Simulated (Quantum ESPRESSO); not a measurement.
# CaF2 (Fluorite): phonons by level of theory, part 2 of 5

How much do the vibrations of CaF2 (Fluorite) move from one level of theory to another?

Quantum ESPRESSO 7.5; DFT LDA, scalar-relativistic, plane waves, PseudoDojo norm-conserving pseudopotentials.

So far. Step 2 (A first look): A gap of 6.9 eV opens on this mesh, so the crystal is taken as an insulator; the start stands at -6.8 GPa. Step 4 (Ground state): The cell stands at -0.011 GPa, close enough for phonons.

**5. Zone-centre response**

At q = 0 one unit cell holds all displacements; symmetry groups them into irreducible representations that are solved one by one. The response to a field gives ε∞ and the Born charges, which polar modes need.

The input, ph.in:

```
phonons
 &inputph
    prefix='x',
    outdir='./tmp',
    fildyn='g.dyn',
    tr2_ph=1.0d-18,
    epsil=.true.,
 /
0.000000000000 0.000000000000 0.000000000000
```

Run with:

```sh
$ OMP_NUM_THREADS=1 mpirun -n 4 ph.x -nk 4 -in ph.in > ph.out
```

The program printed:

```text
[banners, grids, parts of the stress and lines that vanish by symmetry left out]
[banner, memory and clock lines left out]
Program PHONON v.7.5

     ./tmp/x.save/

     IMPORTANT: XC functional enforced from input :
     Exchange-correlation= PW
                           (   1   4   0   0   0   0   0)
     Any further DFT definition will be discarded
     Please, verify this is what you really want

     G-vector sticks info

     Reading collected, re-writing distributed wavefunctions in ./tmp/

     Number and degeneracy of irreps per q-point
       N         xq(1)         xq(2)         xq(3)   N irreps
       1   0.000000000   0.000000000   0.000000000       3
        3   3   3

     Calculation of q =    0.0000000   0.0000000   0.0000000

     phonons

     bravais-lattice index     =            0
     lattice parameter (alat)  =       7.1094  a.u.
     unit-cell volume          =     254.0825 (a.u.)^3
     number of atoms/cell      =            3
     number of atomic types    =            2
     kinetic-energy cut-off    =      84.0000  Ry
     charge density cut-off    =     336.0000  Ry
     convergence threshold     =      1.0E-18
     beta                      =       0.7000
     number of iterations used =            4
     Exchange-correlation= PW
                           (   1   4   0   0   0   0   0)

     celldm(1)=    7.10935  celldm(2)=    0.00000  celldm(3)=    0.00000
     celldm(4)=    0.00000  celldm(5)=    0.00000  celldm(6)=    0.00000

     crystal axes: (cart. coord. in units of alat)
               a(1) = (  0.0000  0.7071  0.7071 )
               a(2) = (  0.7071  0.0000  0.7071 )
               a(3) = (  0.7071  0.7071  0.0000 )

     reciprocal axes: (cart. coord. in units 2 pi/alat)
               b(1) = ( -0.7071  0.7071  0.7071 )
               b(2) = (  0.7071 -0.7071  0.7071 )
               b(3) = (  0.7071  0.7071 -0.7071 )

     Atoms inside the unit cell:

     Cartesian axes

     site n.  atom      mass           positions (alat units)
        1  Ca     40.0780   tau(    1) = (    0.00000    0.00000    0.00000  )
        2  F      18.9984   tau(    2) = (    0.35355    0.35355    0.35355  )
        3  F      18.9984   tau(    3) = (    1.06066    1.06066    1.06066  )

     Computing dynamical matrix for
                    q = (   0.0000000   0.0000000   0.0000000 )

     49 Sym.Ops. (with q -> -q+G )

     G cutoff =  430.1693  (  26469 G-vectors)     FFT grid: ( 45, 45, 45)
     number of k points=    16
                       cart. coord. in units 2pi/alat
        k(    1) = (   0.0000000   0.0000000   0.0000000), wk =   0.0092593
        k(    2) = (   0.1178511   0.1178511  -0.1178511), wk =   0.0740741
        k(    3) = (   0.2357023   0.2357023  -0.2357023), wk =   0.0740741
        [... further k-points left out ...]

     PseudoPot. # 1 for Ca read from file:
     ./pseudo/Ca.upf
     Pseudo is Norm-conserving + core correction, Zval = 10.0
     Using radial grid of 1724 points,  6 beta functions with:
                l(1) =   0
                l(2) =   0
                l(3) =   1
                l(4) =   1
                l(5) =   2
                l(6) =   2

     PseudoPot. # 2 for F  read from file:
     ./pseudo/F.upf
     Pseudo is Norm-conserving + core correction, Zval =  7.0
     Using radial grid of  824 points,  5 beta functions with:
                l(1) =   0
                l(2) =   0
                l(3) =   1
                l(4) =   1
                l(5) =   2

     Mode symmetry, O_h (m-3m)  point group:

     Electric field:
     Dielectric constant
     Born effective charges as d Force / d E

     Atomic displacements:
     There are    3 irreducible representations

     Representation     1      3 modes -  To be done

     Representation     2      3 modes -  To be done

     Representation     3      3 modes -  To be done

     Alpha used in Ewald sum =   2.8000

     Electric Fields Calculation

      iter #   1   av.it.:   6.7
      thresh= 1.000E-02 alpha_mix =  0.700 |ddv_scf|^2 =  2.110E-08

      iter #   2   av.it.:  13.0
      thresh= 1.452E-05 alpha_mix =  0.700 |ddv_scf|^2 =  2.920E-09

      iter #   3   av.it.:  12.7
      thresh= 5.404E-06 alpha_mix =  0.700 |ddv_scf|^2 =  4.222E-11

      iter #   4   av.it.:  12.9
      thresh= 6.498E-07 alpha_mix =  0.700 |ddv_scf|^2 =  8.186E-13

      iter #   5   av.it.:  12.4
      thresh= 9.047E-08 alpha_mix =  0.700 |ddv_scf|^2 =  1.547E-14

      iter #   6   av.it.:  12.7
      thresh= 1.244E-08 alpha_mix =  0.700 |ddv_scf|^2 =  3.280E-17

      iter #   7   av.it.:  12.2
      thresh= 5.727E-10 alpha_mix =  0.700 |ddv_scf|^2 =  1.497E-18

      iter #   8   av.it.:  12.5
      thresh= 1.224E-10 alpha_mix =  0.700 |ddv_scf|^2 =  8.404E-21

     End of electric fields calculation

          Dielectric constant in cartesian axis

          (       2.364203055      -0.000000000       0.000000000 )
          (      -0.000000000       2.364203055       0.000000000 )
          (       0.000000000      -0.000000000       2.364203055 )

          Effective charges (d Force / dE) in cartesian axis without acoustic sum rule applied (asr)

           atom    1  Ca    Mean Z*:        2.38211
      Ex  (        2.38211        0.00000        0.00000 )
      Ey  (        0.00000        2.38211       -0.00000 )
      Ez  (        0.00000       -0.00000        2.38211 )
           atom    2  F     Mean Z*:       -1.19062
      Ex  (       -1.19062        0.00000        0.00000 )
      Ey  (        0.00000       -1.19062        0.00000 )
      Ez  (        0.00000        0.00000       -1.19062 )
           atom    3  F     Mean Z*:       -1.19062
      Ex  (       -1.19062        0.00000        0.00000 )
      Ey  (        0.00000       -1.19062        0.00000 )
      Ez  (        0.00000        0.00000       -1.19062 )

          Effective charges Sum: Mean:        0.00087
              0.00087        0.00000        0.00000
              0.00000        0.00087        0.00000
              0.00000        0.00000        0.00087

          Effective charges (d Force / dE) in cartesian axis with asr applied:
           atom    1  Ca    Mean Z*:        2.38182
      E*x (        2.38182        0.00000        0.00000 )
      E*y (        0.00000        2.38182       -0.00000 )
      E*z (       -0.00000       -0.00000        2.38182 )
           atom    2  F     Mean Z*:       -1.19091
      E*x (       -1.19091       -0.00000        0.00000 )
      E*y (       -0.00000       -1.19091        0.00000 )
      E*z (        0.00000        0.00000       -1.19091 )
           atom    3  F     Mean Z*:       -1.19091
      E*x (       -1.19091        0.00000       -0.00000 )
      E*y (        0.00000       -1.19091        0.00000 )
      E*z (       -0.00000        0.00000       -1.19091 )

     Representation #   1 modes #   1   2   3

     Self-consistent Calculation

      iter #   1   av.it.:   7.7
      thresh= 1.000E-02 alpha_mix =  0.700 |ddv_scf|^2 =  9.053E-07

      iter #   2   av.it.:  12.8
      thresh= 9.515E-05 alpha_mix =  0.700 |ddv_scf|^2 =  5.996E-09

      iter #   3   av.it.:  12.8
      thresh= 7.744E-06 alpha_mix =  0.700 |ddv_scf|^2 =  2.561E-11

      iter #   4   av.it.:  13.0
      thresh= 5.061E-07 alpha_mix =  0.700 |ddv_scf|^2 =  3.071E-13

      iter #   5   av.it.:  12.7
      thresh= 5.542E-08 alpha_mix =  0.700 |ddv_scf|^2 =  2.361E-16

      iter #   6   av.it.:  12.7
      thresh= 1.537E-09 alpha_mix =  0.700 |ddv_scf|^2 =  9.080E-18

[...]
End of self-consistent calculation

     Convergence has been achieved

     Representation #   2 modes #   4   5   6

     Self-consistent Calculation

[...]
End of self-consistent calculation

     Convergence has been achieved

     Representation #   3 modes #   7   8   9

     Self-consistent Calculation

      iter #   1   av.it.:   7.4
      thresh= 1.000E-02 alpha_mix =  0.700 |ddv_scf|^2 =  8.707E-07

      iter #   2   av.it.:  12.8
      thresh= 9.331E-05 alpha_mix =  0.700 |ddv_scf|^2 =  1.119E-07

      iter #   3   av.it.:  12.7
      thresh= 3.345E-05 alpha_mix =  0.700 |ddv_scf|^2 =  8.976E-10

      iter #   4   av.it.:  12.6
      thresh= 2.996E-06 alpha_mix =  0.700 |ddv_scf|^2 =  3.576E-12

      iter #   5   av.it.:  12.7
      thresh= 1.891E-07 alpha_mix =  0.700 |ddv_scf|^2 =  1.046E-14

      iter #   6   av.it.:  12.8
      thresh= 1.023E-08 alpha_mix =  0.700 |ddv_scf|^2 =  1.152E-16

      iter #   7   av.it.:  13.3
      thresh= 1.073E-09 alpha_mix =  0.700 |ddv_scf|^2 =  3.206E-19

     End of self-consistent calculation

     Convergence has been achieved

     Number of q in the star =    1
     List of q in the star:
          1   0.000000000   0.000000000   0.000000000

          Dielectric constant in cartesian axis

          (       2.364203055      -0.000000000       0.000000000 )
          (      -0.000000000       2.364203055       0.000000000 )
          (       0.000000000      -0.000000000       2.364203055 )

          Effective charges (d Force / dE) in cartesian axis without acoustic sum rule applied (asr)

           atom    1  Ca    Mean Z*:        2.38211
      Ex  (        2.38211        0.00000        0.00000 )
      Ey  (        0.00000        2.38211       -0.00000 )
      Ez  (        0.00000       -0.00000        2.38211 )
           atom    2  F     Mean Z*:       -1.19062
      Ex  (       -1.19062        0.00000        0.00000 )
      Ey  (        0.00000       -1.19062        0.00000 )
      Ez  (        0.00000        0.00000       -1.19062 )
           atom    3  F     Mean Z*:       -1.19062
      Ex  (       -1.19062        0.00000        0.00000 )
      Ey  (        0.00000       -1.19062        0.00000 )
      Ez  (        0.00000        0.00000       -1.19062 )

          Effective charges Sum: Mean:        0.00087
              0.00087        0.00000        0.00000
              0.00000        0.00087        0.00000
              0.00000        0.00000        0.00087

          Effective charges (d Force / dE) in cartesian axis with asr applied:
           atom    1  Ca    Mean Z*:        2.38182
      E*x (        2.38182        0.00000        0.00000 )
      E*y (        0.00000        2.38182       -0.00000 )
      E*z (       -0.00000       -0.00000        2.38182 )
           atom    2  F     Mean Z*:       -1.19091
      E*x (       -1.19091       -0.00000        0.00000 )
      E*y (       -0.00000       -1.19091        0.00000 )
      E*z (        0.00000        0.00000       -1.19091 )
           atom    3  F     Mean Z*:       -1.19091
      E*x (       -1.19091        0.00000       -0.00000 )
      E*y (        0.00000       -1.19091        0.00000 )
      E*z (       -0.00000        0.00000       -1.19091 )

     Diagonalizing the dynamical matrix

     q = (    0.000000000   0.000000000   0.000000000 )

 **************************************************************************
     freq (    1) =      -0.078275 [THz] =      -2.610971 [cm-1]
     freq (    2) =      -0.078275 [THz] =      -2.610971 [cm-1]
     freq (    3) =      -0.078275 [THz] =      -2.610971 [cm-1]
     freq (    4) =       8.358808 [THz] =     278.819821 [cm-1]
     freq (    5) =       8.358808 [THz] =     278.819821 [cm-1]
     freq (    6) =       8.358808 [THz] =     278.819821 [cm-1]
     freq (    7) =      10.180153 [THz] =     339.573344 [cm-1]
     freq (    8) =      10.180153 [THz] =     339.573344 [cm-1]
     freq (    9) =      10.180153 [THz] =     339.573344 [cm-1]
 **************************************************************************

     Mode symmetry, O_h (m-3m)  point group:

     freq (   1-   3) =         -2.6  [cm-1]   --> T_1u G_15  G_4- I
     freq (   4-   6) =        278.8  [cm-1]   --> T_1u G_15  G_4- I
     freq (   7-   9) =        339.6  [cm-1]   --> T_2g G_25' G_5+ R
```

It took 2.3 min on 4 MPI ranks of Arm Neoverse V1, shared host.

Numbers from this step:

| Item | Value |
| --- | --- |
| miss of the charge sum rule | 8.70e-4 e |
| largest acoustic frequency at the zone centre before the sum rule | -2.61 cm⁻¹ |
| highest optical zone-centre mode (no LO-TO term) | 339.6 cm⁻¹ |
| lowest optical zone-centre mode | 278.8 cm⁻¹ |
| mean high-frequency dielectric constant | 2.364 |
| largest Born charge in size (third of the trace) | 2.382 e |

Born charge (rows field, columns displacement), before the sum rule (e), principal values of the symmetric part by kind of site:

```
atom  atoms with these values    low  middle   high   mean
 Ca1                        1   2.38    2.38   2.38   2.38
  F2                        2  -1.19   -1.19  -1.19  -1.19
```

In full for F2:

```
-1.19  0.00  0.00
 0.00 -1.19  0.00
 0.00  0.00 -1.19
```

High-frequency dielectric tensor:

```
2.36 0.00 0.00
0.00 2.36 0.00
0.00 0.00 2.36
```

The acoustic modes at Γ come out as far as 2.6 cm⁻¹ from zero, where they should vanish, a small numerical error; the Born charges miss their sum rule by 8.7e-4 e, which is good.

**6. Zone-centre analysis**

A rigid shift of the crystal must cost nothing, but grids and finite bases break this; the acoustic sum rule is imposed before the matrix is diagonalised again. With Born charges the intensities follow, and the static dielectric tensor.

The input, dynmat.in:

```
 &input
    fildyn='g.dyn',
    asr='simple',
    fileig='dynmat.eig',
    lperm=.true.,
 /
```

Run with:

```sh
$ dynmat.x -in dynmat.in > dynmat.out
```

The program printed:

```text
[banner, memory and clock lines left out]
Program DYNMAT v.7.5

     Reading Dynamical Matrix from file g.dyn
     ...Force constants read
     ...epsilon and Z* read
     A direction for q was not specified:TO-LO splitting will be absent

     Polarizability (A^3 units)
     multiply by 0.687411 for Clausius-Mossotti correction
         4.087402   -0.000000    0.000000
        -0.000000    4.087402   -0.000000
         0.000000    0.000000    4.087402

     IR activities are in (D/A)^2/amu units

# mode   [cm-1]    [THz]      IR
    1     -0.00   -0.0000    0.0000
    2      0.00    0.0000    0.0000
    3      0.00    0.0000    0.0000
    4    278.83    8.3592    6.7103
    5    278.83    8.3592    6.7103
    6    278.83    8.3592    6.7103
    7    339.59   10.1806    0.0000
    8    339.59   10.1806    0.0000
    9    339.59   10.1806    0.0000

Electronic dielectric permittivity tensor (relative, adimensional)
         2.364203   -0.000000    0.000000
        -0.000000    2.364203   -0.000000
         0.000000    0.000000    2.364203

 ... with zone-center polar mode contributions
         7.253353    0.000000    0.000000
         0.000000    7.253353    0.000000
         0.000000    0.000000    7.253353

[end of the log left out, with the tail of the file of modes that dynmat.x writes under the same name]
```

The job ended after 0.45 s (1 thread).

Numbers from this step:

```
mean static dielectric constant : 7.253
```

Unit eigenvectors of the mass-weighted matrix after the sum rule; no LO-TO term. The modes at Γ (shares of kinetic energy by element, %):

```
mode  frequency (cm⁻¹)  symmetry  Ca %  F %
   1               0.0  acoustic    51   49
   2               0.0  acoustic    51   49
   3               0.0  acoustic    51   49
   4             278.8       T1u    49   51
   5             278.8       T1u    49   51
   6             278.8       T1u    49   51
   7             339.6       T2g     0  100
   8             339.6       T2g     0  100
   9             339.6       T2g     0  100
```

Displacements in mode 5 (278.8 cm⁻¹), the largest set to 1:
```
Ca1 -0.13  0.95 -0.03
F2   0.14 -1.00  0.03
F3   0.14 -1.00  0.03
```

Displacements in mode 8 (339.6 cm⁻¹), the largest set to 1:
```
Ca1  0.00  0.00  0.00
F2   0.20  0.25  1.00
F3  -0.20 -0.25 -1.00
```

Degenerate modes summed, no LO-TO term. Infrared lines, with heights relative to the strongest:

```
position (cm⁻¹)  lines merged  label  IR intensity, relative
            279             3    T1u                     100
            340             3    T2g                     0.0
```

Static dielectric tensor (ions relaxed, fixed cell):

```
7.25 0.00 0.00
0.00 7.25 0.00
0.00 0.00 7.25
```

The rule moves no optical mode by more than 0.1 cm⁻¹.

**7. Modes along a direction of q (1 0 0)**

A longitudinal polar mode sets up a macroscopic field that stiffens it; the term hangs on the direction from which q goes to zero.

The input, dynmat.in:

```
 &input
    fildyn='g.dyn',
    asr='simple',
    fileig='dynmat.eig',
    q(1)=1.0,
    q(2)=0.0,
    q(3)=0.0,
 /
```

Run with:

```sh
$ dynmat.x -in dynmat.in > dynmat.out
```

The program printed:

```text
[banner, memory and clock lines left out]
Program DYNMAT v.7.5

     Reading Dynamical Matrix from file g.dyn
     ...Force constants read
     ...epsilon and Z* read

     Polarizability (A^3 units)
     multiply by 0.687411 for Clausius-Mossotti correction
         4.087402   -0.000000    0.000000
        -0.000000    4.087402   -0.000000
         0.000000    0.000000    4.087402

     IR activities are in (D/A)^2/amu units

# mode   [cm-1]    [THz]      IR
    1     -0.00   -0.0000    0.0000
    2     -0.00   -0.0000    0.0000
    3      0.00    0.0000    0.0000
    4    278.83    8.3592    6.7103
    5    278.83    8.3592    6.7103
    6    339.59   10.1806    0.0000
    7    339.59   10.1806    0.0000
    8    339.59   10.1806    0.0000
    9    488.39   14.6417    6.7103

[end of the log left out, with the tail of the file of modes that dynmat.x writes under the same name]
```

Run time: 0.44 s. Hardware: 1 thread.

This step gave:

| Property | Result |
| --- | --- |
| highest mode moved by the LO-TO term | 488.4 cm⁻¹ |

Zone-centre frequencies as printed; negative means imaginary. Modes:

```
mode  frequency (cm⁻¹)
   1                 0
   2                 0
   3                 0
   4             278.8
   5             278.8
   6             339.6
   7             339.6
   8             339.6
   9             488.4
```

The field moves one mode, from 279 to 488 cm⁻¹; the others stay.

(Continued in part 3 of 5.)

[Host names and launcher messages were left out of these logs when they were recorded.]

[Logs are printed without paths, hosts, clocks, repeated set-up lines and the standing remarks that a program may print on its own settings, such as how far it seeks lower states.]

[Hosts, paths, dates, database ids (printed as entryN), source tags and the programs' standing remarks are cut or masked in the printed files.]
